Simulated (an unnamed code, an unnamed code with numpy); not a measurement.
# Band extrema and thermoelectric coefficients of TiO2 (Rutile), part 2 of 2

How do electrons and holes move in TiO2 (Rutile)? Find the band edges, their curvature and the transport coefficients against doping.

unnamed code; DFT PBEsol, scalar-relativistic, plane waves, PAW; PAW set soft_1.

So far, gap on the ground-state mesh (eV): 1.87 in steps 2, 3, 4 and 6.

## Step 7: Boltzmann transport at constant relaxation time

Boltzmann transport with one relaxation time: doping only moves the chemical potential, and τ drops out of the Seebeck and Hall coefficients.

This step: DFT PBEsol, scalar-relativistic, plane waves, PAW; PAW set soft_1 (unnamed code with numpy post-processing).

Numbers from this step:

```yaml
hole_density_of_states_mass_at_300_k: 2.58 m_e, all valleys
electron_density_of_states_mass_at_300_k: 2.53 m_e, all valleys; rough where light
gap_used: 1.872 eV
```

Rigid bands, constant relaxation time; rows that the mesh does not resolve are left out; y agrees with x. Transport, by row, the first 40 of 48 rows:

| T (K) | doping (cm^-3, + holes) | mu - E_VBM (eV) | S x (uV/K) | S z (uV/K) | sigma/tau x (1/(Ω m s)) | sigma/tau z (1/(Ω m s)) | kappa_e/tau x (W/(m K s)) | kappa_e/tau z (W/(m K s)) | S² sigma/tau x (W/(m K² s)) | S² sigma/tau z (W/(m K² s)) | R_H, B along z (cm³/C) | Lorenz number (1e-8 V²/K²) | conductivity mass (m_e) | minority/majority carriers | mean S with tau ~ 1/DOS (uV/K) |
| --- | --- | --- | --- | --- | --- | --- | --- | --- | --- | --- | --- | --- | --- | --- | --- |
| 300 | -1.00e21 | 1.955 | -155.1 | -147.4 | 2.69e19 | 3.00e19 | 1.60e14 | 1.76e14 | 6.47e11 | 6.52e11 | -0.00186 | 1.97 | 1.01 | 1.50e-34 | -89.8 |
| 300 | -3.00e20 | 1.909 | -239.3 | -230.2 | 8.34e18 | 9.61e18 | 5.11e13 | 5.76e13 | 4.78e11 | 5.09e11 | -0.00824 | 2.02 | 0.964 | 3.00e-33 | -128.5 |
| 300 | -1.00e20 | 1.875 | -324.5 | -312.9 | 2.81e18 | 3.30e18 | 1.77e13 | 2.06e13 | 2.95e11 | 3.23e11 | -0.0278 | 2.1 | 0.949 | 3.30e-32 | -183.6 |
| 300 | -3.00e19 | 1.842 | -423.5 | -410.1 | 8.43e17 | 1.00e18 | 5.46e12 | 6.46e12 | 1.51e11 | 1.69e11 | -0.0971 | 2.16 | 0.944 | 3.90e-31 | -267.2 |
| 300 | -1.00e19 | 1.813 | -516.6 | -502.5 | 2.81e17 | 3.36e17 | 1.84e12 | 2.19e12 | 7.49e10 | 8.48e10 | -0.296 | 2.18 | 0.942 | 3.60e-30 | -355.2 |
| 300 | -3.00e18 | 1.782 | -619.7 | -605.4 | 8.42e16 | 1.01e17 | 5.53e11 | 6.61e11 | 3.24e10 | 3.70e10 | -0.991 | 2.19 | 0.942 | 4.10e-29 | -456.4 |
| 300 | -1.00e18 | 1.753 | -714.2 | -699.8 | 2.81e16 | 3.36e16 | 1.85e11 | 2.21e11 | 1.43e10 | 1.65e10 | -2.98 | 2.19 | 0.942 | 3.70e-28 | -550.4 |
| 300 | -1.00e17 | 1.693 | -912.6 | -898.1 | 2.81e15 | 3.36e15 | 1.85e10 | 2.21e10 | 2.34e9 | 2.71e9 | -29.8 | 2.19 | 0.941 | 3.70e-26 | -748.5 |
| 300 | 1.00e17 | 0.1795 | 806.7 | 812.2 | 1.41e15 | 9.35e14 | 7.64e9 | 5.17e9 | 9.18e8 | 6.17e8 | 61.8 | 1.81 | 2.25 | 3.70e-26 | 775.2 |
| 300 | 1.00e18 | 0.1199 | 608.3 | 613.8 | 1.41e16 | 9.35e15 | 7.64e10 | 5.17e10 | 5.22e9 | 3.52e9 | 6.18 | 1.81 | 2.25 | 3.70e-28 | 576.9 |
| 300 | 3.00e18 | 0.0913 | 513.7 | 519.2 | 4.24e16 | 2.81e16 | 2.30e11 | 1.55e11 | 1.12e10 | 7.57e9 | 2.06 | 1.82 | 2.25 | 4.10e-29 | 482.4 |
| 300 | 1.00e19 | 0.0595 | 410.3 | 415.7 | 1.41e17 | 9.38e16 | 7.69e11 | 5.21e11 | 2.38e10 | 1.62e10 | 0.618 | 1.82 | 2.24 | 3.60e-30 | 379.2 |
| 300 | 3.00e19 | 0.0291 | 316.7 | 322 | 4.26e17 | 2.84e17 | 2.34e12 | 1.59e12 | 4.27e10 | 2.94e10 | 0.206 | 1.84 | 2.23 | 3.70e-31 | 286.3 |
| 300 | 1.00e20 | -0.009 | 216.7 | 221.5 | 1.44e18 | 9.66e17 | 8.15e12 | 5.54e12 | 6.74e10 | 4.74e10 | 0.0616 | 1.9 | 2.2 | 2.50e-32 | 188.4 |
| 300 | 3.00e20 | -0.0574 | 133.3 | 136.7 | 4.41e18 | 3.04e18 | 2.68e13 | 1.84e13 | 7.84e10 | 5.67e10 | 0.0204 | 2.02 | 2.14 | 1.30e-33 | 109.6 |
| 300 | 1.00e21 | -0.1556 | 62.5 | 64.2 | 1.53e19 | 1.08e19 | 1.02e14 | 7.29e13 | 6.00e10 | 4.45e10 | 0.00608 | 2.22 | 2.04 | 8.70e-36 | 45.9 |
| 600 | -1.00e21 | 1.914 | -226.8 | -223.1 | 2.45e19 | 2.65e19 | 2.38e14 | 2.68e14 | 1.26e12 | 1.32e12 | -0.00145 | 1.64 | 1.12 | 2.20e-17 | -161.6 |
| 600 | -3.00e20 | 1.842 | -325.7 | -320.5 | 7.51e18 | 8.23e18 | 7.27e13 | 8.23e13 | 7.96e11 | 8.45e11 | -0.00553 | 1.63 | 1.09 | 3.00e-16 | -241.6 |
| 600 | -1.00e20 | 1.782 | -418.6 | -412.9 | 2.52e18 | 2.77e18 | 2.44e13 | 2.77e13 | 4.42e11 | 4.73e11 | -0.0174 | 1.63 | 1.08 | 2.80e-15 | -326.4 |
| 600 | -3.00e19 | 1.719 | -521.8 | -515.8 | 7.58e17 | 8.35e17 | 7.35e12 | 8.36e12 | 2.06e11 | 2.22e11 | -0.0589 | 1.64 | 1.08 | 3.20e-14 | -426.2 |
| 600 | -1.00e19 | 1.662 | -616.2 | -610.2 | 2.53e17 | 2.79e17 | 2.45e12 | 2.79e12 | 9.60e10 | 1.04e11 | -0.178 | 1.64 | 1.08 | 2.90e-13 | -519.7 |
| 600 | -3.00e18 | 1.6 | -719.9 | -713.9 | 7.58e16 | 8.37e16 | 7.36e11 | 8.38e11 | 3.93e10 | 4.26e10 | -0.593 | 1.64 | 1.08 | 3.20e-12 | -623 |
| 600 | -1.00e18 | 1.543 | -814.6 | -808.5 | 2.53e16 | 2.79e16 | 2.45e11 | 2.79e11 | 1.68e10 | 1.82e10 | -1.78 | 1.64 | 1.08 | 2.90e-11 | -717.6 |
| 600 | -1.00e17 | 1.424 | -1013 | -1007 | 2.53e15 | 2.79e15 | 2.45e10 | 2.79e10 | 2.59e9 | 2.83e9 | -17.8 | 1.64 | 1.08 | 2.90e-9 | -915.9 |
| 600 | 1.00e17 | 0.4076 | 886.4 | 891.5 | 1.47e15 | 1.02e15 | 1.54e10 | 1.10e10 | 1.15e9 | 8.07e8 | 61.1 | 1.76 | 2.14 | 2.90e-9 | 853 |
| 600 | 1.00e18 | 0.2885 | 688 | 693.1 | 1.47e16 | 1.02e16 | 1.54e11 | 1.10e11 | 6.96e9 | 4.88e9 | 6.11 | 1.76 | 2.14 | 2.90e-11 | 654.6 |
| 600 | 3.00e18 | 0.2316 | 593.4 | 598.5 | 4.41e16 | 3.05e16 | 4.62e11 | 3.30e11 | 1.55e10 | 1.09e10 | 2.04 | 1.76 | 2.14 | 3.20e-12 | 560 |
| 600 | 1.00e19 | 0.1688 | 489.7 | 494.8 | 1.47e17 | 1.02e17 | 1.54e12 | 1.10e12 | 3.53e10 | 2.49e10 | 0.611 | 1.76 | 2.14 | 2.90e-13 | 456.4 |
| 600 | 3.00e19 | 0.1105 | 395.4 | 400.5 | 4.42e17 | 3.06e17 | 4.65e12 | 3.33e12 | 6.91e10 | 4.90e10 | 0.204 | 1.77 | 2.13 | 3.10e-14 | 362.3 |
| 600 | 1.00e20 | 0.0429 | 293 | 297.9 | 1.48e18 | 1.03e18 | 1.58e13 | 1.13e13 | 1.27e11 | 9.10e10 | 0.0611 | 1.79 | 2.12 | 2.50e-15 | 260.6 |
| 600 | 3.00e20 | -0.0292 | 202.2 | 206.8 | 4.47e18 | 3.13e18 | 4.93e13 | 3.57e13 | 1.83e11 | 1.34e11 | 0.0203 | 1.85 | 2.1 | 2.10e-16 | 171.2 |
| 600 | 1.00e21 | -0.144 | 112.2 | 117.1 | 1.50e19 | 1.07e19 | 1.82e14 | 1.35e14 | 1.89e11 | 1.47e11 | 0.00606 | 2.04 | 2.08 | 6.80e-18 | 82.4 |
| 900 | -1.00e21 | 1.857 | -267.3 | -265.7 | 2.20e19 | 2.37e19 | 2.81e14 | 3.04e14 | 1.58e12 | 1.68e12 | -0.00125 | 1.42 | 1.25 | 1.90e-11 | -214.6 |
| 900 | -3.00e20 | 1.755 | -369.2 | -367 | 6.74e18 | 7.28e18 | 8.49e13 | 9.24e13 | 9.18e11 | 9.80e11 | -0.0045 | 1.4 | 1.22 | 2.30e-10 | -308.3 |
| 900 | -1.00e20 | 1.668 | -463.3 | -460.8 | 2.26e18 | 2.44e18 | 2.84e13 | 3.09e13 | 4.84e11 | 5.19e11 | -0.0138 | 1.4 | 1.22 | 2.10e-9 | -399.4 |
| 900 | -3.00e19 | 1.574 | -566.8 | -564.3 | 6.78e17 | 7.35e17 | 8.51e12 | 9.30e12 | 2.18e11 | 2.34e11 | -0.0465 | 1.4 | 1.21 | 2.40e-8 | -501.9 |
| 900 | -1.00e19 | 1.488 | -661.4 | -658.9 | 2.26e17 | 2.45e17 | 2.84e12 | 3.10e12 | 9.90e10 | 1.06e11 | -0.14 | 1.4 | 1.21 | 2.20e-7 | -596.1 |
| 900 | -3.00e18 | 1.395 | -765.1 | -762.6 | 6.79e16 | 7.35e16 | 8.52e11 | 9.31e11 | 3.97e10 | 4.28e10 | -0.466 | 1.4 | 1.21 | 2.40e-6 | -699.7 |
| 900 | -1.00e18 | 1.31 | -859.8 | -857.2 | 2.26e16 | 2.45e16 | 2.86e11 | 3.11e11 | 1.67e10 | 1.80e10 | -1.4 | 1.41 | 1.21 | 2.20e-5 | -794.3 |
| 900 | -1.00e17 | 1.131 | -1054 | -1053 | 2.27e15 | 2.46e15 | 4.67e10 | 4.41e10 | 2.53e9 | 2.73e9 | -13.9 | 2.18 | 1.21 | 0.0022 | -979.7 |

Mean of the diagonal. Seebeck coefficient against p-type doping:

| p-type doping (cm^-3) | 300 K (μV/K) | 600 K (μV/K) | 900 K (μV/K) |
| --- | --- | --- | --- |
| 1.0e17 | 808 | 888 | 927 |
| 1.0e18 | 610 | 690 | 739 |
| 3.0e18 | 516 | 595 | 644 |
| 1.0e19 | 412 | 491 | 540 |
| 3.0e19 | 318 | 397 | 446 |
| 1.0e20 | 218 | 295 | 343 |
| 3.0e20 | 134 | 204 | 251 |
| 1.0e21 | 63.1 | 114 | 158 |

The density of states has structure finer than the step of the table below, so its rows give means over 0.1 eV, whole bins alone (the curve runs from -1.5 to 3.36 eV). Peaks (eV: height): -1.46: 6.11, 2.60: 8.60, 3.08: 8.77, 3.28: 16.1.

Density of states against energy, zero at the valence-band maximum; means over each step:

| energy (eV) | density of states (states/eV/cell) |
| --- | --- |
| -1.4 | 4.80 |
| -1.3 | 4.41 |
| -1.2 | 4.73 |
| -1.1 | 4.77 |
| -1.0 | 5.32 |
| -0.9 | 5.17 |
| -0.8 | 4.49 |
| -0.7 | 3.25 |
| -0.6 | 1.83 |
| -0.5 | 1.38 |
| -0.4 | 1.04 |
| -0.3 | 0.773 |
| -0.2 | 0.593 |
| -0.1 | 0.443 |
| 0.0 | 0.131 |
| 0.1 | 0 |
| 0.2 | 0 |
| 0.3 | 0 |
| 0.4 | 0 |
| 0.5 | 0 |
| 0.6 | 0 |
| 0.7 | 0 |
| 0.8 | 0 |
| 0.9 | 0 |
| 1.0 | 0 |
| 1.1 | 0 |
| 1.2 | 0 |
| 1.3 | 0 |
| 1.4 | 0 |
| 1.5 | 0 |
| 1.6 | 0 |
| 1.7 | 0 |
| 1.8 | 0 |
| 1.9 | 0.337 |
| 2.0 | 2.25 |
| 2.1 | 3.68 |
| 2.2 | 4.22 |
| 2.3 | 4.14 |
| 2.4 | 4.20 |
| 2.5 | 5.24 |
| 2.6 | 7.79 |
| 2.7 | 7.50 |
| 2.8 | 6.27 |
| 2.9 | 6.28 |
| 3.0 | 6.19 |
| 3.1 | 7.62 |
| 3.2 | 7.80 |
| 3.3 | 11.5 |

Settings: bands on 10×10×16 points, 1244 star functions (5 a point), sums on 60×60×96; no shift of the gap.

The thermal density-of-states mass of electrons, 2.5 mₑ, differs from 0.88 mₑ from the curvature and the valley count: further valleys within a few kT add their states.

## Step 8: What came out

```json
{"gap": "1.872 eV, direct", "valence-band maximum": "Γ", "conduction-band minimum": "Γ", "electron masses (mₑ)": "0.537, 1.12, 1.12", "hole masses (mₑ)": "2.74, 2.74, 4.52", "Seebeck coefficient at 300 K, n-type 1e19 cm⁻³ (x, y, z)": "-517, -517, -502 µV/K", "Seebeck coefficient at 300 K, p-type 1e19 cm⁻³ (x, y, z)": "410, 410, 416 µV/K"}
```

**Reading.** TiO2 (Rutile) has a direct gap of 1.87 eV at this level, from Γ to Γ, with conductivity masses of 0.82 mₑ (from the curvature) for electrons and 3.2 mₑ for holes. The conduction valley is anisotropic: its heaviest mass is 2.1 times its lightest. A second conduction valley lies only 0.035 eV higher, within a few kT at 300 K, so it holds a share of the electrons that grows with its mass, and the mass of the lowest valley alone does not describe them. At 1e20 cm⁻³ and 300 K the power factor over τ is larger for electrons, by a factor of 5.0; equal relaxation times are assumed, which favours heavy bands. Between 1e17 and 1e18 cm⁻³ the Seebeck coefficient of holes falls by 198 µV/K, the (k/e) ln 10 = 198 µV/K a decade of a non-degenerate gas. At 300 K and 1e18 cm⁻³ the electrons give a Lorenz number of 2.19e-8 V²/K², against 1.86e-8 for one parabolic band: non-parabolic or further bands raise it, and so does an edge that the interpolation resolves poorly, so the value is rough. Semilocal functionals usually give gaps that are too small, and light masses that are too light along with them. The PAW files were made for PBE, whichever functional acts on the valence electrons.

Calculation against experiment:

| quantity | measured | PBEsol |
| --- | --- | --- |
| band gap (direct gap) (eV) | 3.03 | 1.87 (-1.16 eV) |

Measured values from arxiv:2011.08928 (2020).

**Verdict.** The band gap is off by -1.16 eV: a clear miss. Local and semilocal functionals usually give gaps below the measured ones. An optical gap can lie under the band gap by the exciton's binding. Zero-point and thermal motion shift the measured gap.

Wall times in the study that this comes from, which may hold more runs than are used here (unnamed code, PBEsol, TiO2, 6 atoms, cutoff 600 eV), all on 4 threads of Arm Neoverse V1, shared host:

| run | k-mesh | dense mesh | runs | wall time |
| --- | --- | --- | --- | --- |
| SCF | 4×4×6 | – | 1 | 1.2 s |
| cell relaxation | 6×6×8 | – | 2 | 8.8 to 11 s each |
| SCF, dense-mesh levels and bands, from a saved state | 6×6×8 | 10×10×16 | 1 | 8.1 s |
| SCF and states at listed k-points, from a saved state | 6×6×8 | – | 1 | 7.7 s |

Each time is that of one step. Some steps read the files of earlier runs, which need not all be listed here.

[Launcher and loader lines and one remark on files are left out of these logs.]

[Logs are printed without paths, hosts, clocks, repeated set-up lines and the standing remarks that a program may print on its own settings, such as how far it seeks lower states.]

[Hosts, paths, dates, database ids (printed as entryN), source tags and the programs' standing remarks are cut or masked in the printed files.]
